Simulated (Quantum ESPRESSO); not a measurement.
# Angle-resolved view of the (100) face of fcc Cu (8-atom slab), part 2 of 5

How far below the vacuum do the levels of the (100) face of fcc Cu (8-atom slab) lie, and where along the normal do they sit?

From the literature, measured:
- Work function, clean Cu(100) surface: 4.65 eV (UPS (He I) secondary electron cut-off, normal emission; single crystal cleaned by Ar+ bombardment and annealing in UHV). “Self-assembly of the chiral donor-acceptor molecule DCzDCN on Cu(100)”, 2023, arxiv:2310.19534.
- Work function, bare Cu(100) surface: 4.73 eV (clean single crystal surface, literature value; cited literature value, quoted in passing; measurement method and temperature not given). Quoted in “Contrasting Mechanisms for Photodissociation of Methyl Halides Adsorbed on Thin Films of C6H6 and C6F6”, 2021, arxiv:2101.10381.

Quantum ESPRESSO 7.5; DFT, PBEsol, plane waves, ultrasoft GBRV pseudopotentials, scalar-relativistic.

So far: Set-up; Relaxing the atoms.

## 3. Self-consistent run

The self-consistent run comes first.

The input, scf.in:

```
&control
  calculation = 'scf'
  prefix = 'pes'
  outdir = './tmp'
  pseudo_dir = './pp'
  tprnfor = .true.
/
&system
  ibrav = 0
  nat = 8
  ntyp = 1
  ecutwfc = 40.0
  ecutrho = 200.0
  occupations = 'smearing'
  nbnd = 84
  smearing = 'fd'
  degauss = 0.00367
/
&electrons
  conv_thr = 4.8e-08
  mixing_beta = 0.3
  electron_maxstep = 120
  mixing_mode = 'local-TF'
/
ATOMIC_SPECIES
Cu 63.5460 cu_pbesol_v1.2.uspp.F.UPF
CELL_PARAMETERS angstrom
 2.556191030 0.000000000 0.000000000
 0.000000000 2.556191030 0.000000000
 0.000000000 0.000000000 26.652499020
ATOMIC_POSITIONS crystal
Cu 0.000000000 0.000000000 0.728956730
Cu 0.500000000 0.500000000 0.665337810
Cu 0.000000000 0.000000000 0.599375580
Cu 0.500000000 0.500000000 0.533908640
Cu 0.000000000 0.000000000 0.466091360
Cu 0.500000000 0.500000000 0.400624420
Cu 0.000000000 0.000000000 0.334662190
Cu 0.500000000 0.500000000 0.271043270
K_POINTS automatic
14 14 1 0 0 0
```

Started as:

```
$ OMP_NUM_THREADS=1 mpirun -n 4 pw.x -nk 4 -in scf.in > scf.out
```

What it wrote:

```text
[banner, memory and clock lines left out]
Program PWSCF v.7.5 starts

          URL

     Message from routine setup:
     using ibrav=0 with symmetry is DISCOURAGED, use correct ibrav instead

     G-vector sticks info

     bravais-lattice index     =            0
     lattice parameter (alat)  =       4.8305  a.u.
     unit-cell volume          =    1175.2253 (a.u.)^3
     number of atoms/cell      =            8
     number of atomic types    =            1
     number of electrons       =       152.00
     number of Kohn-Sham states=           84
     kinetic-energy cutoff     =      40.0000  Ry
     charge density cutoff     =     200.0000  Ry
     scf convergence threshold =      4.8E-08
     mixing beta               =       0.3000
     number of iterations used =            8  local-TF  mixing
     Exchange-correlation= SLA  PW   PSX  PSC
                           (   1   4  10   8   0   0   0)

     celldm(1)=   4.830501  celldm(2)=   0.000000  celldm(3)=   0.000000
     celldm(4)=   0.000000  celldm(5)=   0.000000  celldm(6)=   0.000000

     crystal axes: (cart. coord. in units of alat)
               a(1) = (   1.000000   0.000000   0.000000 )
               a(2) = (   0.000000   1.000000   0.000000 )
               a(3) = (   0.000000   0.000000  10.426646 )

     reciprocal axes: (cart. coord. in units 2 pi/alat)
               b(1) = (  1.000000  0.000000  0.000000 )
               b(2) = (  0.000000  1.000000  0.000000 )
               b(3) = (  0.000000  0.000000  0.095908 )

     PseudoPot. # 1 for Cu read from file:
     ./pp/cu_pbesol_v1.2.uspp.F.UPF
     Pseudo is Ultrasoft + core correction, Zval = 19.0
     Generated by new atomic code, or converted to UPF format
     Using radial grid of  867 points,  6 beta functions with:
                l(1) =   0
                l(2) =   0
                l(3) =   1
                l(4) =   1
                l(5) =   2
                l(6) =   2
     Q(r) pseudized with  8 coefficients,  rinner =    1.150   1.150   1.150
                                                       1.150   1.150

     atomic species   valence    mass     pseudopotential
     Cu               19.00    63.54600     Cu( 1.00)

     16 Sym. Ops., with inversion, found ( 8 have fractional translation)

   Cartesian axes

     site n.     atom                  positions (alat units)
         1        Cu     tau(   1) = (   0.0000000   0.0000000   7.6005738  )
         2        Cu     tau(   2) = (   0.5000000   0.5000000   6.9372418  )
         3        Cu     tau(   3) = (   0.0000000   0.0000000   6.2494770  )
         4        Cu     tau(   4) = (   0.5000000   0.5000000   5.5668764  )
         5        Cu     tau(   5) = (   0.0000000   0.0000000   4.8597696  )
         6        Cu     tau(   6) = (   0.5000000   0.5000000   4.1771690  )
         7        Cu     tau(   7) = (   0.0000000   0.0000000   3.4894042  )
         8        Cu     tau(   8) = (   0.5000000   0.5000000   2.8260722  )

     number of k points=    36  Fermi-Dirac smearing, width (Ry)=  0.0037
                       cart. coord. in units 2pi/alat
        k(    1) = (   0.0000000   0.0000000   0.0000000), wk =   0.0102041
        k(    2) = (   0.0000000   0.0714286   0.0000000), wk =   0.0408163
        k(    3) = (   0.0000000   0.1428571   0.0000000), wk =   0.0408163
        k(    4) = (   0.0000000   0.2142857   0.0000000), wk =   0.0408163
        k(    5) = (   0.0000000   0.2857143   0.0000000), wk =   0.0408163
        k(    6) = (   0.0000000   0.3571429   0.0000000), wk =   0.0408163
        k(    7) = (   0.0000000   0.4285714   0.0000000), wk =   0.0408163
        k(    8) = (   0.0000000  -0.5000000   0.0000000), wk =   0.0204082
        k(    9) = (   0.0714286   0.0714286   0.0000000), wk =   0.0408163
        k(   10) = (   0.0714286   0.1428571   0.0000000), wk =   0.0816327
        k(   11) = (   0.0714286   0.2142857   0.0000000), wk =   0.0816327
        k(   12) = (   0.0714286   0.2857143   0.0000000), wk =   0.0816327
        k(   13) = (   0.0714286   0.3571429   0.0000000), wk =   0.0816327
        k(   14) = (   0.0714286   0.4285714   0.0000000), wk =   0.0816327
        k(   15) = (   0.0714286  -0.5000000   0.0000000), wk =   0.0408163
        k(   16) = (   0.1428571   0.1428571   0.0000000), wk =   0.0408163
[...]
k(   29) = (   0.2857143   0.4285714   0.0000000), wk =   0.0816327
        k(   30) = (   0.2857143  -0.5000000   0.0000000), wk =   0.0408163
        k(   31) = (   0.3571429   0.3571429   0.0000000), wk =   0.0408163
        k(   32) = (   0.3571429   0.4285714   0.0000000), wk =   0.0816327
        k(   33) = (   0.3571429  -0.5000000   0.0000000), wk =   0.0408163
        k(   34) = (   0.4285714   0.4285714   0.0000000), wk =   0.0408163
        k(   35) = (   0.4285714  -0.5000000   0.0000000), wk =   0.0408163
        k(   36) = (  -0.5000000  -0.5000000   0.0000000), wk =   0.0102041

     Dense  grid:    56167 G-vectors     FFT dimensions: (  24,  24, 240)

     Smooth grid:    40247 G-vectors     FFT dimensions: (  20,  20, 216)

     Initial potential from superposition of free atoms

     starting charge     144.0000, renormalised to     152.0000

     negative rho (up, down):  1.589E-04 0.000E+00
     Starting wfcs are  104 randomized atomic wfcs

     per-process dynamical memory:   107.3 Mb

     Self-consistent Calculation

     iteration #  1     ecut=    40.00 Ry     beta= 0.30
     Davidson diagonalization with overlap
     ethr =  1.00E-02,  avg # of iterations =  5.0

     negative rho (up, down):  2.896E-02 0.000E+00

     total energy              =   -3224.13845111 Ry
     estimated scf accuracy    <      73.70247709 Ry

     iteration #  2     ecut=    40.00 Ry     beta= 0.30
     Davidson diagonalization with overlap
     ethr =  1.00E-02,  avg # of iterations =  3.4

     negative rho (up, down):  2.730E-02 0.000E+00

     total energy              =   -3227.01815751 Ry
     estimated scf accuracy    <       4.55748578 Ry

     iteration #  3     ecut=    40.00 Ry     beta= 0.30
     Davidson diagonalization with overlap
     ethr =  3.00E-03,  avg # of iterations =  3.6

     negative rho (up, down):  1.222E-02 0.000E+00

     total energy              =   -3227.94493396 Ry
     estimated scf accuracy    <       0.08638834 Ry

     iteration #  4     ecut=    40.00 Ry     beta= 0.30
     Davidson diagonalization with overlap
     ethr =  5.68E-05,  avg # of iterations =  5.6

     negative rho (up, down):  3.791E-04 0.000E+00

     total energy              =   -3227.95956432 Ry
[...]
k = 0.0000 0.0714 0.0000 (  4953 PWs)   bands (ev):

  -105.7871-105.7871-105.7499-105.7495-105.7238-105.7150-105.2885-105.2885
   -63.3527 -63.3510 -63.3135 -63.3083 -63.3034 -63.3031 -63.3030 -63.2926
   -63.2663 -63.2659 -63.2629 -63.2596 -63.2553 -63.2377 -63.2343 -63.2246
   -63.2193 -63.2172 -62.8261 -62.8261 -62.8231 -62.8231 -62.8167 -62.8167
    -2.8236  -2.3584  -1.4762  -0.4147   0.7444   1.4680   1.6459   1.6675
     2.0510   2.1590   2.4264   2.6956   3.0506   3.2963   3.4085   3.4806
     3.5743   3.5753   3.5901   3.5989   3.7708   3.7948   3.8028   4.0477
     4.0716   4.2108   4.2301   4.2741   4.2971   4.3313   4.3873   4.4135
[...]
8.3888  10.9985  11.4314  12.5850

          k = 0.0000 0.1429 0.0000 (  4958 PWs)   bands (ev):

  -105.7863-105.7863-105.7491-105.7488-105.7230-105.7148-105.2879-105.2879
[...]
9.0956  11.3613  11.7800  12.9442

          k = 0.0000 0.2143 0.0000 (  4984 PWs)   bands (ev):

  -105.7851-105.7851-105.7481-105.7479-105.7218-105.7147-105.2870-105.2870
[...]
10.0454  11.9663  12.3462  13.5362

          k = 0.0000 0.2857 0.0000 (  5034 PWs)   bands (ev):

  -105.7839-105.7839-105.7469-105.7468-105.7204-105.7146-105.2859-105.2859
[...]
11.0586  11.3025  11.9725  12.8090

          k = 0.0000 0.3571 0.0000 (  5066 PWs)   bands (ev):

  -105.7827-105.7827-105.7458-105.7458-105.7188-105.7148-105.2850-105.2850
[...]
10.3382  10.5705  11.4836  11.8182

          k = 0.0000 0.4286 0.0000 (  5034 PWs)   bands (ev):

  -105.7819-105.7819-105.7451-105.7451-105.7173-105.7153-105.2844-105.2843
[...]
9.9667  10.0666  11.2058  11.3394

          k = 0.0000-0.5000 0.0000 (  5062 PWs)   bands (ev):

  -105.7816-105.7816-105.7448-105.7448-105.7161-105.7161-105.2841-105.2841
[...]
9.8739   9.8739  11.1366  11.1366

          k = 0.0714 0.0714 0.0000 (  4955 PWs)   bands (ev):

  -105.7868-105.7868-105.7496-105.7493-105.7235-105.7149-105.2883-105.2883
[...]
8.6399  11.1193  11.5481  12.7048

          k = 0.0714 0.1429 0.0000 (  4966 PWs)   bands (ev):

  -105.7860-105.7860-105.7489-105.7486-105.7227-105.7147-105.2877-105.2877
[...]
9.2979  11.4822  11.8961  13.0641

          k = 0.0714 0.2143 0.0000 (  4990 PWs)   bands (ev):

  -105.7849-105.7849-105.7478-105.7476-105.7215-105.7145-105.2867-105.2867
[...]
10.2102  12.0873  12.4623  13.6128

          k = 0.0714 0.2857 0.0000 (  5023 PWs)   bands (ev):

  -105.7836-105.7836-105.7466-105.7465-105.7201-105.7144-105.2857-105.2857
[...]
11.2039  11.4106  12.0691  12.9295

          k = 0.0714 0.3571 0.0000 (  5040 PWs)   bands (ev):

  -105.7825-105.7825-105.7456-105.7455-105.7185-105.7146-105.2848-105.2848
[...]
10.4205  10.6791  11.5618  11.9073

          k = 0.0714 0.4286 0.0000 (  5045 PWs)   bands (ev):

  -105.7817-105.7817-105.7448-105.7448-105.7171-105.7151-105.2841-105.2841
[...]
10.0412  10.1532  11.2723  11.4103

          k = 0.0714-0.5000 0.0000 (  5038 PWs)   bands (ev):

  -105.7814-105.7814-105.7446-105.7446-105.7159-105.7159-105.2839-105.2839
[...]
9.9511   9.9511  11.1990  11.1990

          k = 0.1429 0.1429 0.0000 (  4979 PWs)   bands (ev):

  -105.7852-105.7852-105.7481-105.7479-105.7219-105.7145-105.2870-105.2870
[...]
9.8584  11.8452  12.2424  13.4235

          k = 0.1429 0.2143 0.0000 (  4994 PWs)   bands (ev):

[...]
k = 0.1429 0.2857 0.0000 (  5004 PWs)   bands (ev):

[...]
k = 0.1429-0.5000 0.0000 (  5022 PWs)   bands (ev):

[...]
k = 0.2143 0.3571 0.0000 (  5026 PWs)   bands (ev):

[...]
k = 0.2143 0.4286 0.0000 (  5031 PWs)   bands (ev):

[...]
k = 0.2143-0.5000 0.0000 (  5032 PWs)   bands (ev):

[...]
k = 0.2857 0.2857 0.0000 (  5009 PWs)   bands (ev):

[...]
k = 0.2857 0.3571 0.0000 (  5030 PWs)   bands (ev):

[...]
k = 0.2857 0.4286 0.0000 (  5035 PWs)   bands (ev):

  -105.7790-105.7790-105.7422-105.7422-105.7141-105.7128-105.2815-105.2815
[...]
11.0959  11.3720  12.5335  12.6803

          k = 0.2857-0.5000 0.0000 (  5052 PWs)   bands (ev):

  -105.7787-105.7787-105.7420-105.7420-105.7133-105.7133-105.2812-105.2812
[...]
11.0972  11.0972  12.4179  12.4179

          k = 0.3571 0.3571 0.0000 (  5041 PWs)   bands (ev):

  -105.7787-105.7787-105.7419-105.7419-105.7140-105.7123-105.2812-105.2812
[...]
11.8986  12.1956  13.2369  13.7774

          k = 0.3571 0.4286 0.0000 (  5046 PWs)   bands (ev):

  -105.7780-105.7780-105.7412-105.7412-105.7130-105.7121-105.2805-105.2805
[...]
11.8413  12.0086  13.4246  13.4824

          k = 0.3571-0.5000 0.0000 (  5040 PWs)   bands (ev):

  -105.7778-105.7778-105.7410-105.7410-105.7123-105.7123-105.2803-105.2803
[...]
11.8720  11.8720  13.3044  13.3044

          k = 0.4286 0.4286 0.0000 (  5055 PWs)   bands (ev):

  -105.7774-105.7774-105.7406-105.7406-105.7121-105.7117-105.2799-105.2799
[...]
12.2290  12.9782  13.7747  13.9514

          k = 0.4286-0.5000 0.0000 (  5068 PWs)   bands (ev):

  -105.7771-105.7771-105.7404-105.7404-105.7117-105.7117-105.2796-105.2796
[...]
12.8789  12.8789  14.2259  14.2261

          k =-0.5000-0.5000 0.0000 (  5060 PWs)   bands (ev):

  -105.7769-105.7769-105.7401-105.7401-105.7114-105.7114-105.2794-105.2794
[...]
-63.3118 -63.3118 -63.2877 -63.2877 -63.2830 -63.2830 -63.2604 -63.2604
   -63.2561 -63.2561 -62.8751 -62.8751 -62.8751 -62.8751 -62.8093 -62.8093
     1.5547   1.5547   1.7517   1.7517   2.0402   2.0402   2.1101   2.1101
     2.1665   2.1665   2.4697   2.4697   2.6003   2.6003   2.8372   2.8372
     3.3871   3.3871   3.9701   3.9701   4.4082   4.4082   4.5881   4.5881
     4.6384   4.6384   4.8352   4.8352   4.9568   4.9568   4.9931   4.9931
     5.0049   5.0049   5.0380   5.0380   5.0645   5.0645   5.4415   5.4415
     8.1248   8.1248   9.0447   9.0447  10.3809  10.3809  11.8633  11.8633
    13.6261  13.6261  13.6857  13.6858

     the Fermi energy is     6.5286 ev

!    total energy              =   -3227.97471553 Ry
     estimated scf accuracy    <          4.3E-09 Ry
     smearing contrib. (-TS)   =      -0.00125974 Ry
     internal energy E=F+TS    =   -3227.97345578 Ry

     The total energy is F=E-TS. E is the sum of the following terms:
     one-electron contribution =  -25888.82248254 Ry
     hartree contribution      =   12982.44863573 Ry
     xc contribution           =    -307.12248582 Ry
     ewald contribution        =    9985.52287685 Ry

     convergence has been achieved in  19 iterations

     negative rho (up, down):  7.262E-05 0.000E+00

     Forces acting on atoms (cartesian axes, Ry/au):

     atom    1 type  1   force =     0.00000000    0.00000000   -0.00067671
     atom    2 type  1   force =     0.00000000    0.00000000    0.00023993
     atom    3 type  1   force =     0.00000000    0.00000000    0.00021952
     atom    4 type  1   force =     0.00000000    0.00000000   -0.00926517
     atom    5 type  1   force =     0.00000000    0.00000000    0.00926517
     atom    6 type  1   force =     0.00000000    0.00000000   -0.00021952
     atom    7 type  1   force =     0.00000000    0.00000000   -0.00023993
     atom    8 type  1   force =     0.00000000    0.00000000    0.00067671

     Total force =     0.013146     Total SCF correction =     0.000778

     XML data file, charge density, pseudopotentials, collected wavefunctions

                                        0.00s GPU  (     720 calls)
```

The job ended after 1.7 min (4 MPI ranks of Intel Xeon Platinum 8488C (Sapphire Rapids), shared host; 6.9 min of CPU time).

Numbers from this step:

* free energy: -43918.8334 eV
* Fermi energy: 6.529 eV

## 4. Planar potential and vacuum level

pp.x writes the bare plus Hartree potential and average.x takes its planar mean, whose flat part in the vacuum is the vacuum level.

The input, pp.in:

```
&inputpp
  prefix = 'pes'
  outdir = './tmp'
  filplot = 'v.dat'
  plot_num = 11
/
```

The input, average.in:

```
1
v.dat
1.0
400
3
3.779
```

Started as:

```
$ OMP_NUM_THREADS=1 pp.x -in pp.in > pp.out
$ OMP_NUM_THREADS=1 average.x < average.in > average.out
```

What it wrote:

```text
[banner, memory and clock lines left out]
Program POST-PROC v.7.5 starts

          URL

     ./tmp/pes.save/

     IMPORTANT: XC functional enforced from input :
     Exchange-correlation= PBESOL
                           (   1   4  10   8   0   0   0)
     Any further DFT definition will be discarded
     Please, verify this is what you really want

     G-vector sticks info

     negative rho (up, down):  7.262E-05 0.000E+00

     Calling punch_plot, plot_num =  11
     Writing data to file  v.dat
     Message from routine chdens:
     namelist plot not found or invalid, exiting
```

Elapsed: 3.3 s, on 1 MPI rank.

Numbers from this step:

```
work function, upper face : 4.648 eV
work function, lower face : 4.648 eV
```

The planar mean, electrostatic potential oscillates, so the rows of the table below give means over windows of 1.73 Å about each position, cut where the curve ends. Its maxima inside the range that stand out by 2 % of the span (Å: eV): 8.1: -2.42, 9.8: -1.94, 11.5: -2.05, 13.3: -1.45, 15.1: -2.05, 16.9: -1.94, 18.6: -2.42. Its minima: 7.2: -20.2, 8.9: -20.6, 10.7: -20.5, 12.4: -20.4, 14.3: -20.4, 16.0: -20.5, 17.7: -20.6, 19.5: -20.2.

From the Fermi level. The planar mean, electrostatic potential by z; means over each step:

z (Å), planar mean, electrostatic potential (eV) and a bar from the least value:
```
     0.86        4.6 ##############################
     2.59        4.6 ##############################
     4.32        4.6 ##############################
     6.05        0.7 ######################
     7.78      -10.7 
     9.51      -10.2 #
    11.24      -10.3 #
    12.97       -9.8 ##
    14.70      -10.3 #
    16.43      -10.3 #
    18.16      -10.7 
    19.89       -8.0 #####
    21.62        4.4 #############################
    23.35        4.6 ##############################
    25.08        4.6 ##############################
```

[end of part 2 of 5]

[Logs are printed without paths, hosts, clocks, repeated set-up lines and the standing remarks that a program may print on its own settings, such as how far it seeks lower states.]

[Hosts, paths, dates, database ids (printed as entryN), source tags and the programs' standing remarks are cut or masked in the printed files.]

[Maps of the electrostatic potential energy from the unnamed code leave out the sawtooth potential of an applied field or a dipole correction, so their vacuum need not be flat; work functions include it.]
